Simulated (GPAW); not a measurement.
Records of electronic-structure calculations.

A 9-layer slab of Pt(110): work function by functional and basis. The cell holds 9 atoms: 9 Pt. Its edges and angles: a = 3.920 Å, b = 2.772 Å, c = 27.087 Å, α = 90.0°, β = 90.0°, γ = 90.0°. Vacuum lies along c. The calculation used GPAW, PAW setups; slab in vacuum (and 2 further levels or steps) in GPAW 26.7.0, with mode pw, cutoff 400 eV, PBE, k mesh (8, 11), fermi-dirac smearing, smearing width 0.1 eV, nbands 160, dipole on, probe 5.8 Å in one of its runs. The work function, both faces is 5.30 eV and the dipole along the normal is 3.5e-4 e Å, near the numerical noise. It took 9 runs, 4.5 h in all on 1 thread of Arm Neoverse V2, shared host (the runs of this entry). With plane waves and PBE the work function is 5.30 eV on the upper face and 5.30 eV on the lower. The measured value for this face is 5.53 eV (as compiled in "Anisotropic work function of elemental crystals", 2019, arxiv:1902.07811); the relaxed upper face lies 0.23 eV under it with PBE. Measured work functions scatter by a tenth of an eV or more between methods. The clean face reconstructs (W and Mo (100) only when cold), while this slab is an unreconstructed 1×1 cell, so the two are not the same surface. The in-plane lattice was kept as typed, which isn't the functional's own and leaves some strain; spin-orbit coupling and temperature are left out.

```xyz
9
Lattice="3.9200 0.0000 0.0000 0.0000 2.7719 0.0000 0.0000 0.0000 27.0874" Properties=species:S:1:pos:R:3
Pt    0.0000    0.0000    8.0000
Pt    1.9600    1.3859    9.3859
Pt    0.0000    0.0000   10.7719
Pt    1.9600    1.3859   12.1578
Pt    0.0000    0.0000   13.6019
Pt    1.9600    1.3859   15.0215
Pt    0.0000    0.0000   16.4337
Pt    1.9600    1.3859   17.9502
Pt    0.0000    0.0000   19.1931
```

[Logs are printed without paths, hosts, clocks, repeated set-up lines and the standing remarks that a program may print on its own settings, such as how far it seeks lower states.]

[Hosts, paths, dates, database ids (printed as entryN), source tags and the programs' standing remarks are cut or masked in the printed files.]
